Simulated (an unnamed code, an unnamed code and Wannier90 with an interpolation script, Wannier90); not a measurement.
# Settings in Wannier-interpolated G0W0: AlN (P6_3mc), part 2 of 2

How do the Wannier model and the GW settings move the interpolated bands of AlN (P6_3mc)?

Wannier90 4.0.3; maximally localised Wannier functions from the overlaps of LDA states (plane waves, PAW). Known limits of the many-body steps: not at the basis limit; coarse k mesh.

So far. Step 2 (Wannier model on 9×9×4, by Wannier90): Near the gap the model misses directly solved bands by 3.9 meV r.m.s. and by 40 meV at most in the window tested. This tests the starting bands, not the corrections carried with them. Step 3 (Wannier model on 9×9×4, by the program's own minimiser): Near the gap the model misses directly solved bands by 3.9 meV r.m.s. and by 39 meV at most in the window tested. This tests the starting bands, not the corrections carried with them.

The database entry behind the starting cell differs from later determinations by our own check (inner coordinate u about 0.002 short), so it need not match the best structure at ambient conditions.

## 5. G0W0: 9×9×4 mesh, 174 empty bands, screening to 150 eV

G0W0 replaces the xc potential by the self-energy, built once from these orbitals. Only a window of levels is corrected, while the sums run over the empty bands that the input names.

This step: G0W0 on LDA, plane waves, PAW.

The input, input.yaml:

```yaml
crystal:
  lattice:
    - [3.113, 0.0, 0.0]
    - [-1.5565, 2.69593708, 0.0]
    - [0.0, 0.0, 4.981]
  atoms:
    - { symbol: Al, position: [0.33333333, 0.66666667, 0.0] }
    - { symbol: Al, position: [0.66666667, 0.33333333, 0.5] }
    - { symbol: "N", position: [0.33333333, 0.66666667, 0.38] }
    - { symbol: "N", position: [0.66666667, 0.33333333, 0.88] }
kpoints:
  mp_grid: { grid: [9, 9, 4] }
hamiltonian:
  xc: lda
scf:
  occupations: { method: fixed }
gw:
  n_empty_bands: 174
  ecut_chi: 150.0
  qp_bands: [v6, c2]
  screening: { model: contour_deformation }
```

Run with:

```bash
> dft run input.yaml --threads 8 --pin off --max-ram 18432MiB --backend cpu --events-out ev --progress --plain --runs-dir out
```

Numbers of over 12 decimals in the logs are rounded to 6 here.

Output:

```text
[...]
Crystal: 4 atoms, lattice volume = 41.803 Å³
Basis set: ecut = 420 eV, 809 PW (Γ)
Bands: 12, of which v1, the nominal top of the filled ones, is band 8 counted from 1 (7 counted from 0)
Symmetry: 12 space group operations
[...]
k-points: 36 of 324 (time reversal used)
[...]
0    10     13.3785    -8.0469    -4.5057   -13.6445  0.8218    14.4796    14.4704  root
[...]
35     7      6.0367   -21.6954     3.1859   -17.6525  0.7771     5.1725     5.1798  root
    35     8      6.0367   -21.6954     3.1859   -17.6525  0.7771     5.1725     5.1798  root
    35     9     14.1282    -6.9301    -4.7213   -12.6696  0.8035    15.1569    15.1464  root
    35    10     14.1282    -6.9301    -4.7213   -12.6696  0.8035    15.1569    15.1464  root
[key lines of the parts left out:]
SCF converged after 6 iterations
Free energy (F): -1779.698816 eV
Fermi energy:    6.822087 eV
```

The job ended after 3.7 min (8 threads of Arm Neoverse V1, shared host; peak memory 1 GiB).

The G0W0 gap on the mesh is 5.875 eV.

## 6. G0W0: 3×3×2 mesh, 174 empty bands, screening to 150 eV

input.yaml, as its differences from that of step 5:

```diff
@@ -11,3 +11,3 @@
 kpoints:
-  mp_grid: { grid: [9, 9, 4] }
+  mp_grid: { grid: [3, 3, 2] }
 hamiltonian:
```

Output:

```text
[...]
Crystal: 4 atoms, lattice volume = 41.803 Å³
Basis set: ecut = 420 eV, 809 PW (Γ)
Bands: 12, of which v1, the nominal top of the filled ones, is band 8 counted from 1 (7 counted from 0)
Symmetry: 12 space group operations
[...]
k-points: 6 of 18
[...]
0    10     13.3900    -7.7647    -4.8152   -13.6307  0.8123    14.4514    14.4408  root
[...]
5     7      6.0879   -21.8009     3.3422   -17.6415  0.7731     5.2636     5.2708  root
     5     8      6.0879   -21.8009     3.3422   -17.6415  0.7731     5.2636     5.2708  root
     5     9     14.1511    -6.9316    -4.7969   -12.6663  0.7996    15.0986    15.0889  root
     5    10     14.1511    -6.9316    -4.7969   -12.6663  0.7996    15.0986    15.0889  root
[key lines of the parts left out:]
SCF converged after 6 iterations
Free energy (F): -1779.509603 eV
Fermi energy:    6.875843 eV
```

The job ended after 3.2 s (8 threads; peak memory 0.75 GiB; 19 s of CPU time).

The G0W0 gap on the mesh is 5.787 eV.

## 7. G0W0: 9×9×4 mesh, 81 empty bands, screening to 90 eV

input.yaml, as its differences from that of step 6:

```diff
@@ -11,3 +11,3 @@
 kpoints:
-  mp_grid: { grid: [3, 3, 2] }
+  mp_grid: { grid: [9, 9, 4] }
 hamiltonian:
@@ -17,4 +17,4 @@
 gw:
-  n_empty_bands: 174
-  ecut_chi: 150.0
+  n_empty_bands: 81
+  ecut_chi: 90
   qp_bands: [v6, c2]
```

Output:

```text
[...]
Crystal: 4 atoms, lattice volume = 41.803 Å³
Basis set: ecut = 420 eV, 809 PW (Γ)
Bands: 12, of which v1, the nominal top of the filled ones, is band 8 counted from 1 (7 counted from 0)
Symmetry: 12 space group operations
[...]
k-points: 36 of 324 (time reversal used)
[...]
0    10     13.3785    -8.0469    -4.3732   -13.6445  0.8233    14.6148    14.6029  root
[...]
35     7      6.0367   -21.6954     3.4834   -17.6525  0.7809     5.4743     5.4773  root
    35     8      6.0367   -21.6954     3.4834   -17.6525  0.7809     5.4743     5.4773  root
    35     9     14.1282    -6.9301    -4.5379   -12.6696  0.8049    15.3448    15.3298  root
    35    10     14.1282    -6.9301    -4.5379   -12.6696  0.8049    15.3448    15.3298  root
[key lines of the parts left out:]
SCF converged after 6 iterations
Free energy (F): -1779.698816 eV
Fermi energy:    6.822087 eV
```

Wall time 59 s (8 threads); peak memory 0.51 GiB; 6.1 min of CPU time.

The G0W0 gap on the mesh is 5.714 eV.

## 8. G0W0: 9×9×4 mesh, 174 empty bands, screening to 150 eV, plasmon pole

input.yaml, as its differences from that of step 7:

```diff
@@ -17,5 +17,5 @@
 gw:
-  n_empty_bands: 81
-  ecut_chi: 90
+  n_empty_bands: 174
+  ecut_chi: 150.0
   qp_bands: [v6, c2]
-  screening: { model: contour_deformation }
+  screening: { model: godby_needs }
```

Output:

```text
[...]
Crystal: 4 atoms, lattice volume = 41.803 Å³
Basis set: ecut = 420 eV, 809 PW (Γ)
Bands: 12, of which v1, the nominal top of the filled ones, is band 8 counted from 1 (7 counted from 0)
Symmetry: 12 space group operations
[...]
k-points: 36 of 324 (time reversal used)
[...]
0    10     13.3785    -8.0469    -4.4674   -13.6445  0.8267    14.5158    14.5087  root
[...]
35     7      6.0367   -21.6954     3.2793   -17.6525  0.7859     5.2695     5.2732  root
    35     8      6.0367   -21.6954     3.2793   -17.6525  0.7859     5.2695     5.2732  root
    35     9     14.1282    -6.9301    -4.6480   -12.6696  0.8140    15.2271    15.2197  root
    35    10     14.1282    -6.9301    -4.6480   -12.6696  0.8140    15.2271    15.2197  root
[key lines of the parts left out:]
SCF converged after 6 iterations
Free energy (F): -1779.698816 eV
Fermi energy:    6.822087 eV
```

Elapsed: 5.7 min, on 8 threads; peak memory 1.9 GiB; 44 min of CPU time.

The G0W0 gap on the mesh is 5.811 eV.

## 9. Interpolated results

Times are wall times on 8 threads of Arm Neoverse V1, shared host, good to a factor of about two.

```csv
GW mesh,empty bands,cutoff (eV),frequency,gap on mesh (eV),gap over zone (eV),direct gap (eV),valence width (eV),GW time
9×9×4,174,150,contour deformation,5.875,5.875,5.875,6.278,3.7 min
3×3×2,174,150,contour deformation,5.787,5.811,5.811,6.318,3.2 s
9×9×4,81,90,contour deformation,5.714,5.714,5.714,6.458,59 s
9×9×4,174,150,plasmon pole,5.811,5.811,5.811,6.523,5.7 min
```

## 10. Outcome

| Property | Result |
| --- | --- |
| 9×9×4 mesh, 174 empty bands, screening to 150 eV | 5.88 eV |
| 3×3×2 mesh, 174 empty bands, screening to 150 eV | 5.81 eV |
| 9×9×4 mesh, 81 empty bands, screening to 90 eV | 5.71 eV |
| 9×9×4 mesh, 174 empty bands, screening to 150 eV, plasmon pole | 5.81 eV |

What this shows: The largest change, −0.16 eV in the gap over the zone, comes with 9×9×4 mesh, 81 empty bands, screening to 90 eV. The first run is a reference, not a converged one, and where a row moves several settings no single cause can be named. Rows on another GW mesh add that mesh's corrections to the bands of the one model. The program's own minimiser (9×9×4): the miss near the gap goes from 4 (the model on 9×9×4) to 4 meV and the total spread from 21.1 to 23.2 Å². With 3×3×2 mesh, 174 empty bands, screening to 150 eV the gap over the zone moves by −0.06 eV and that on the mesh by −0.09 eV. With 9×9×4 mesh, 81 empty bands, screening to 90 eV the gap over the zone moves by −0.16 eV and that on the mesh by −0.16 eV. With 9×9×4 mesh, 174 empty bands, screening to 150 eV, plasmon pole the gap over the zone moves by −0.06 eV and that on the mesh by −0.06 eV. Gaps over the zone and on the mesh differ where an edge lies off the mesh, or where a GW run starts from another density: the starting gap over the zone is 4.239 eV, on the GW meshes it is 4.239 eV and 4.214 eV.

[Paths, hosts, dates, memory and timing lines, banners, echoed tables and standing remarks are left out of the program output.]

[Logs are printed without paths, hosts, clocks, repeated set-up lines and the standing remarks that a program may print on its own settings, such as how far it seeks lower states.]

[Runs of the session that timed out or met a known fault of the program may be left out.]

[Hosts, paths, dates, database ids (printed as entryN), source tags and the programs' standing remarks are cut or masked in the printed files.]
